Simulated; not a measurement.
# V_H (0) in a 72-atom cell of MgH2 (P4_2/mnm), part 2 of 2

One charge state (0) of a vacancy in MgH2 (P4_2/mnm), run in a cell of 72 host atoms with 1 H taken out.

Plane-wave PAW DFT, PBEsol; relaxation and single points of a defect supercell.

So far: The starting structure; Relaxing the atoms, PBEsol.

## (3) Single point

Level of this step: plane-wave PAW DFT, PBEsol; single point of a neutral defect supercell on the structure relaxed with PBEsol.

The relaxed structure is kept and the sampling changed to a 2×2×2 shifted mesh. This run also reports how far each state near the gap is spread, and the spin density at the nuclei.

The sampling is now a 2×2×2 shifted mesh.

Contents of q0_M1.point/input.yaml:

```yaml
crystal:
  checkpoint: "../q0_M1.relax.run"
  host: checkpoint
basis:
  ecutwfc: 420
  xc_grid: 2
hamiltonian:
  xc: pbesol
kpoints:
  mp_grid: { grid: [2, 2, 2], shift: [0.5, 0.5, 0.5] }
magnetization:
  spin_polarized: true
  initial_magnetization: 1
  spin_locking: { lock_magnetization: hard }
scf:
  occupations: { method: fermi_dirac, width: 0.01 }
  max_iter: 80
output:
  forces: true
  eigenvalues: true
  charged_corrections:
    epsilon: [4.16, 4.16, 4.21]
    static_epsilon: [11.89, 11.89, 8.5]
    defect_position: [0.402228, 0.597772, 0.5]
  eigenstates: { localisation: true }
  populations: true
  efg: {}
  band_densities: [{ bands: [v1, v1] }, { bands: [c1, c1] }]
  write_density: true
  write_potential: true
  volumetric_format: npy
  elf: true
checkpoint:
  read: "../q0_M1.relax.run"
  write: "../q0_M1.point.run"
  compress: false
  write_wavefunctions: false
  write_every: 100000
```

Launch:

```console
$ dft run input.yaml --threads 4 --pin off --max-ram 7536MiB --backend cpu --events-out ev --progress --plain --runs-dir out
```

Numbers of over 12 decimals in the logs are rounded to 6 here.

The program printed:

```text
[...]
crystal.checkpoint: the structure is that of <dir>, a `relax` run, at its step 4: its result, under pbesol at a charge of 0 e; 71 atoms read, 0 with a starting moment; crystal.structure_sha256 for this input is
[...]
Crystal: 71 atoms, lattice volume = 723.489 Å³
Basis set: ecut = 420 eV, 14111 PW (Γ), exchange–correlation on 120×120×128 points (8 copies of the dense FFT grid, shifted against one another)
Bands: 215, of which v1, the nominal top of the filled ones, is band 144 counted from 1 (143 counted from 0)
Symmetry: 1 space group operations
[...]
k-points: 4 of 8 (time reversal used)
[...]
Starting moments: Σ|m| = 1 μB on 71 of 71 sites; this step starts from the density that it was given
[...]
SCF iter   5: F=-46636.492563 eV  HF=-46636.492563 eV  |F-HF|=2.13e-9  |Δ(HF+E_count)|=   2.72e-8  Δρ=3.10e-7 (↑2.48e-7 ↓3.10e-7)  dr2=1.79e-9  dr2_m=2.00e-10  M=1.000 μB ∫|m|=1.031 μB  ethr=8.93e-12  ⟨swp⟩=7.0  Hψ=7152  notcnv=0
SCF 1 converged in 5 iterations: F = -46636.492563 eV  dr2 = 1.79e-9
[...]
SCF converged after 5 iterations
Magnetization: 1.0000 μB (144.0000 up, 143.0000 down)
Absolute magnetization: 1.0302 μB (∫|ρ↑−ρ↓|, with the PAW one-centre terms)
[...]
Per-site moments (μB) at R_I (Å): [(0.000931638, 0.794837), (0.000654524, 0.794217), (0.000538881, 0.796313), [... 68 left out ...]
Free energy (F): -46636.492563 eV
[...]
Internal energy: -46636.492563 eV  (E = F + TS)
E sigma→0 (E₀):  -46636.492563 eV
Fermi energy:    4.661477 (↑ 4.905542, ↓ 3.560541) eV
[...]
--- Forces (eV/Å), atoms counted from 1 ---
  atom   1  Mg    -0.00013970    -0.00841904     0.00087778
  atom   2  Mg     0.00429481     0.00039642     0.00009997
  [... 6 atoms left out ...]
  atom   9  H      0.00626607     0.00357567    -0.00560157
  [... 15 atoms left out ...]
  atom  25  Mg    -0.00213399     0.00359871     0.00218213
  [... 1 atom left out ...]
  atom  27  H     -0.00136568    -0.00153452    -0.00337928
  atom  28  H      0.00232417    -0.00179686     0.00390110
  [... 3 atoms left out ...]
  atom  32  H      0.00202783     0.00124638    -0.00674089
  [... 1 atom left out ...]
  atom  34  H     -0.00103431    -0.00288612    -0.00067335
  [... 12 atoms left out ...]
  atom  47  H     -0.00093251    -0.00155961    -0.00186962
  [... 13 atoms left out ...]
  atom  61  Mg     0.00404353    -0.00745882    -0.00657580
  [... 2 atoms left out ...]
  atom  64  H     -0.00487403     0.00431080     0.00164368
  [... 2 atoms left out ...]
  atom  67  Mg     0.00135559    -0.00330750     0.00479303
  [... 4 atoms left out ...]
  max |Σ_I F_I| component: 1.08e-5 eV/Å
--- PAW observables at the nuclei: V_zz in 10²¹ V/m², potentials from the cell's mean, atoms counted from 1 ---
  [... 16 lines on atoms farther from the defect left out ...]
  atom   9  H  V_zz =    -0.544916   η = 0.6018   by run symmetry: allowed
            electrostatic potential = -38.420011 V   contact ρ = 2.852290 e/Å³   contact ρ_s (e/Å³): all electrons +0.019325, valence +0.019410
  [... 30 lines on atoms farther from the defect left out ...]
  atom  25  Mg V_zz =    -0.851347   η = 0.4668   by run symmetry: allowed
[...]
atom  27  H  V_zz =    -0.549597   η = 0.6103   by run symmetry: allowed
[...]
atom  28  H  V_zz =    -0.550188   η = 0.6137   by run symmetry: allowed
[...]
atom  32  H  V_zz =    -0.550563   η = 0.6111   by run symmetry: allowed
[...]
atom  34  H  V_zz =    -0.550771   η = 0.6092   by run symmetry: allowed
[...]
atom  47  H  V_zz =    -0.522204   η = 0.3625   by run symmetry: allowed
[...]
atom  61  Mg V_zz =    +0.931694   η = 0.1763   by run symmetry: allowed
[...]
atom  64  H  V_zz =    -0.546313   η = 0.6033   by run symmetry: allowed
[...]
atom  67  Mg V_zz =    +0.935135   η = 0.1782   by run symmetry: allowed
[...]
--- Band table (eV; the first three rows and the last of 8) ---
[...]
[... further k-points left out ...]
--- Löwdin populations: 71 sites ---
  site symbol       q [e]    m [muB]
     0     Mg      8.5659     0.0035
     1     Mg      8.5641     0.0023
  [... 6 atoms left out ...]
     8      H      1.6702     0.0114
  [... 15 atoms left out ...]
    24     Mg      8.6992     0.1633
  [... 1 atom left out ...]
    26      H      1.6709     0.0109
    27      H      1.6709     0.0108
  [... 3 atoms left out ...]
    31      H      1.6709     0.0108
  [... 1 atom left out ...]
    33      H      1.6708     0.0108
  [... 12 atoms left out ...]
    46      H      1.6666     0.0343
  [... 13 atoms left out ...]
    60     Mg      8.6810     0.1317
  [... 2 atoms left out ...]
    63      H      1.6706     0.0114
  [... 2 atoms left out ...]
    66     Mg      8.6802     0.1307
  [... 4 atoms left out ...]
  spilling = 0.008301 (of n_electrons = 287.000000)
--- Band densities, each state counted as filled ---
  window                                       electrons  max residual (eV)  cut levels
  bands: [v1, v1]                    1.000000 + 1.000000             6.8e-5           0
  bands: [c1, c1]                    1.000000 + 1.000000             3.0e-4           0
```

Wall time 2 min (4 threads of Arm Neoverse V1, shared host); peak memory 3.2 GiB.

Reading the cycles: dr2 is the Hartree energy of the density residual (eV), the measure of convergence; HF is the Harris–Foulkes estimate of the energy, which meets the free energy F at convergence.

Under PBEsol at a 2×2×2 shifted mesh the largest force component on this structure is 0.01 eV/Å.

States next to the filling edge at the first k-point, on the run's own zero (eigenstates.tsv). The participation number counts the atoms that a state is spread over, of 71; bands count from 0.

| spin | band | energy (eV) | occupation | participation | largest share on | share |
| --- | --- | --- | --- | --- | --- | --- |
| down | 137 | 1.592 | 1.00 | 25.1 | H29 | 0.10 |
| down | 138 | 1.619 | 1.00 | 37.3 | H69 | 0.06 |
| down | 139 | 1.648 | 1.00 | 27.8 | H33 | 0.07 |
| down | 140 | 1.672 | 1.00 | 32.7 | H57 | 0.05 |
| down | 141 | 1.719 | 1.00 | 47.8 | H11 | 0.04 |
| down | 142 | 1.931 | 1.00 | 52.8 | H47 | 0.03 |
| down | 143 | 5.214 | 0.00 | 16.4 | Mg25 | 0.13 |
| down | 144 | 5.720 | 0.00 | 67.6 | Mg7 | 0.02 |
| down | 145 | 6.450 | 0.00 | 62.9 | Mg2 | 0.03 |
| down | 146 | 6.460 | 0.00 | 50.2 | H45 | 0.04 |
| down | 147 | 6.482 | 0.00 | 49.2 | Mg37 | 0.03 |
| up | 138 | 1.606 | 1.00 | 35.6 | H69 | 0.05 |
| up | 139 | 1.639 | 1.00 | 27.2 | H33 | 0.07 |
| up | 140 | 1.661 | 1.00 | 31.9 | H57 | 0.06 |
| up | 141 | 1.705 | 1.00 | 44.9 | H11 | 0.04 |
| up | 142 | 1.916 | 1.00 | 51.9 | H21 | 0.03 |
| up | 143 | 4.131 | 1.00 | 12.2 | Mg25 | 0.16 |
| up | 144 | 5.681 | 0.00 | 67.6 | Mg25 | 0.02 |
| up | 145 | 6.424 | 0.00 | 67.4 | Mg61 | 0.03 |
| up | 146 | 6.440 | 0.00 | 54.2 | H39 | 0.03 |
| up | 147 | 6.460 | 0.00 | 48.7 | H22 | 0.04 |
| up | 148 | 6.468 | 0.00 | 53.2 | Mg37 | 0.03 |

Under PBEsol at the first k-point of a 2×2×2 shifted mesh, the highest filled state is spin up, spread over 12 of 71 atoms, and the lowest empty one, 1.08 eV above it, is spin down, spread over 16 of 71 atoms.

Valence electrons by atom (Löwdin), nearest atoms first, with the excess over far atoms of the same element, which can also hold differences between inequivalent host sites (the log counts sites from 0):

| atom | distance from the centre (Å) | electrons | excess |
| --- | --- | --- | --- |
| Mg25 | 1.91 | 8.699 | 0.135 |
| Mg61 | 1.95 | 8.681 | 0.116 |
| Mg67 | 1.96 | 8.680 | 0.116 |
| H47 | 2.44 | 1.667 | -0.008 |
| H9 | 2.72 | 1.670 | -0.004 |
| H27 | 2.72 | 1.671 | -0.004 |
| H28 | 2.72 | 1.671 | -0.004 |
| H64 | 2.73 | 1.671 | -0.004 |

The atoms' spheres hold 0.17 of the 1 μB, none over 0.02 μB.

Isotropic hyperfine couplings from the contact spin densities (Fermi contact term with core polarisation, no dipolar part), the largest:

| atom | isotope | distance from the centre (Å) | contact spin density (e/Å³) | A (MHz) |
| --- | --- | --- | --- | --- |
| Mg25 | 25Mg | 1.91 | 0.912 | -37.0 |
| Mg61 | 25Mg | 1.95 | 0.812 | -32.9 |
| Mg67 | 25Mg | 1.96 | 0.802 | -32.5 |
| H47 | 1H | 2.44 | 0.0358 | 23.7 |
| H27 | 1H | 2.72 | 0.0202 | 13.4 |
| H34 | 1H | 2.73 | 0.0201 | 13.3 |
| H32 | 1H | 2.73 | 0.0200 | 13.2 |
| H28 | 1H | 2.72 | 0.0199 | 13.2 |
| H9 | 1H | 2.72 | 0.0193 | 12.8 |
| H15 | 1H | 2.73 | 0.0192 | 12.7 |

Spin density in the ab plane at fractional z = 0.500, through the centre, with atoms of Mg and H within 0.45 Å of it.

Ten even steps from '0' (-0.001 e/Å³) to '9' (0.081 e/Å³), each cell a mean:
```
0000000000000000000000000
0000000000000000000000000
0000000000000000000000000
0000000000000000000000000
0000000001100000000000000
0000001012221000000000000
0000000035432100000000000
0000001367754210000000000
0000013589975310000000000
0000013579997420000000000
0000012467986410000000000
0000001245665200000000000
0000000123432000000000000
0000000011110001100000000
0000000000000013210000000
0000000000000012110000000
0000000000000001100000000
0000000000000000000000000
0000000000000000000000000
0000000000000000000000000
0000000000000000000000000
0000000000000000000000000
0000000000000000000000000
0000000000000000000000000
```
Columns run along a (9.0 Å), rows up along b (9.0 Å). Atoms in or near the plane, at fractional coordinates: Mg at (0.25, 0.25), H at (0.40, 0.10), H at (0.10, 0.40), Mg at (0.25, 0.75), H at (0.10, 0.90), Mg at (0.75, 0.25), H at (0.90, 0.10), H at (0.60, 0.41), Mg at (0.75, 0.75), H at (0.90, 0.60), H at (0.60, 0.90).

ELF in the ab plane at fractional z = 0.500, through the centre, with atoms of Mg and H within 0.45 Å of it. It is the smooth field of the valence electrons, not physical close to the nuclei.

Ten even steps from '_' (0.30 × 1e-1) to '@' (10.00 × 1e-1), each cell a mean:
```
++%%@@@@%%--______..::::--##@@@@@@**..____..::::::
%%@@@@@@@@**..________..++@@@@@@@@%%--__________::
%%@@@@@@@@==____________++@@@@@@@@##..__________::
**@@@@@@++______________--%%@@@@##::____________..
::**##==__::----________..--****....----..________
__....__..--::--::__....____..____--::::--________
________..------....==--..________::----::__--==::
::________..::..__==%%##==..________::::__++@@@@##
++____________..++%%@@@@**--..__________++@@@@@@@@
**..________..==%%@@@@@@##--..________::%%@@@@@@@@
==....______..==##@@@@%%**==::..______..##@@@@@@%%
::==++++::____::==**##**++******==..____--##%%##==
++%%@@@@%%::____..::--==++%%@@@@@@++..____..::::::
%%@@@@@@@@++________..::**@@@@@@@@%%::__________::
%%@@@@@@@@--__________..**@@@@@@@@##..__________::
##@@@@@@==______________--%%@@@@##..____________..
::**##==__------__________--****....----::________
__....__..--::--..__________..____--::::--________
________..------....++--..________::----::__--==::
::________..::..::##@@%%++__________::::..==@@@@##
++____________::##@@@@@@%%::____________++@@@@@@@@
**..__________++@@@@@@@@%%--__________::%%@@@@@@@@
==....________==@@@@@@@@**::....______..##@@@@@@%%
::==++++::____..++%%%%**----++**==..____--##%%%%++
```
Columns run along a (9.0 Å), rows up along b (9.0 Å). Atoms in or near the plane, at fractional coordinates: Mg at (0.25, 0.25), H at (0.40, 0.10), H at (0.10, 0.40), Mg at (0.25, 0.75), H at (0.10, 0.90), Mg at (0.75, 0.25), H at (0.90, 0.10), H at (0.60, 0.41), Mg at (0.75, 0.75), H at (0.90, 0.60), H at (0.60, 0.90).

ELF of down spins in the ab plane at fractional z = 0.500, through the centre, with atoms of Mg and H within 0.45 Å of it. It is the smooth field of the valence electrons, not physical close to the nuclei.

Values in units of 1e-1, 13 rows by 16 columns, each cell a mean:
```
 7.4  9.8  9.7  5.1  0.5  0.9  1.7  2.4  7.5  9.9  9.8  5.1  0.6  0.9  1.8  2.3
 8.8 10.0  9.5  4.0  0.5  0.6  0.7  1.9  8.6 10.0  9.5  3.6  0.5  0.6  0.6  1.7
 3.5  6.5  3.1  2.7  3.3  1.2  0.6  0.6  3.7  6.3  2.6  2.9  3.3  1.1  0.5  0.5
 0.6  0.6  0.6  3.3  3.6  1.8  0.2  0.2  0.4  0.7  0.6  3.4  3.4  1.7  4.1  3.4
 3.5  0.6  0.7  0.6  0.8  0.2  0.1  0.2  0.4  0.8  0.8  0.6  1.6  7.0  9.9  9.6
 3.9  1.2  0.9  0.5  0.3  0.1  0.2  0.9  2.2  2.1  1.0  0.5  3.1  9.4 10.0  9.4
 4.9  7.9  7.1  2.8  0.4  0.3  0.6  3.6  8.4  9.1  7.5  2.2  0.7  3.6  5.7  4.2
 9.1 10.0  9.9  5.6  0.7  0.8  0.8  3.8  9.5 10.0  9.9  5.1  0.6  0.6  0.7  2.3
 7.2  9.5  6.6  2.0  1.8  0.6  0.7  1.3  6.8  9.3  6.3  1.8  1.7  0.6  0.6  1.1
 1.0  2.2  1.0  3.5  3.3  1.7  1.1  0.9  0.8  1.8  0.8  3.6  3.3  1.8  1.0  0.8
 1.8  0.5  0.5  1.8  2.3  3.3  8.3  7.5  2.0  0.6  0.5  1.9  2.4  3.2  8.1  7.5
 4.6  0.7  0.7  0.5  2.6  9.4 10.0  9.8  4.5  0.7  0.7  0.5  2.7  9.2 10.0  9.9
 3.3  3.8  2.9  0.8  1.5  7.5  9.3  7.4  3.5  4.1  3.2  0.8  1.6  7.4  9.3  7.6
```
Columns run along a (9.0 Å), rows up along b (9.0 Å). Atoms in or near the plane, at fractional coordinates: Mg at (0.25, 0.25), H at (0.40, 0.10), H at (0.10, 0.40), Mg at (0.25, 0.75), H at (0.10, 0.90), Mg at (0.75, 0.25), H at (0.90, 0.10), H at (0.60, 0.41), Mg at (0.75, 0.75), H at (0.90, 0.60), H at (0.60, 0.90).

From the caveats of place-levels on the PBEsol run of this state at a 2×2×2 shifted mesh, each cut to its opening words:

- charge 0 (1 μB): flagged: stability check not made

## (4) What came out

```
charge                                                                 : 0
total moment                                                           : 1.00 μB, locked in the input
energy gained in the first finished relaxation of this state as set up : 0.42 eV, from the randomly displaced start
largest displacement from the ideal sites                              : 0.03 Å
atoms nearest to the centre                                            : Mg 1.91, Mg 1.95, Mg 1.96, H 2.44, H 2.72, H 2.72, H 2.72, H 2.73, H 2.73, H 2.73, H 2.73, H 2.73 Å
highest filled state at the first k-point                              : spin up, spread over 12 of 71 atoms
lowest empty state at the first k-point                                : 1.08 eV above it, spin down, spread over 16 of 71 atoms
largest contact hyperfine coupling                                     : -37 MHz (25Mg, Mg25)
```

In words: At charge 0 the cell relaxes by 0.42 eV from its start (a figure that depends in part on that start) in its first finished relaxation; after the last one (PBEsol) atoms stand up to 0.03 Å from the ideal sites; at the first k-point the highest filled state is spread over 12 of 71 atoms and the lowest empty one lies 1.08 eV above it. place-levels (PBEsol) holds charge 0 at 1 μB, and puts (+1/0) at 2.39 eV and (0/−1) at 2.87 eV above the valence top, with a gap of 3.47 eV. The energy fell by 0.416 eV from the randomly displaced start; against the sites as typed, H47 ends farthest off, by 0.03 Å, once the mean shift is taken out. What this leaves open: the images are only 9.0 Å apart; PBEsol makes the gap too small and tends to spread out bound carriers.

[Logs are printed without paths, hosts, clocks, repeated set-up lines and the standing remarks that a program may print on its own settings, such as how far it seeks lower states.]

[Hosts, paths, dates, database ids (printed as entryN), source tags and the programs' standing remarks are cut or masked in the printed files.]

[A defect's name tells the site on which it was built; relaxed atoms can leave that site.]

[For some hosts the program warned that the k-mesh of the response run may be too coarse for force constants and the static dielectric constant; such warnings are not shown here.]
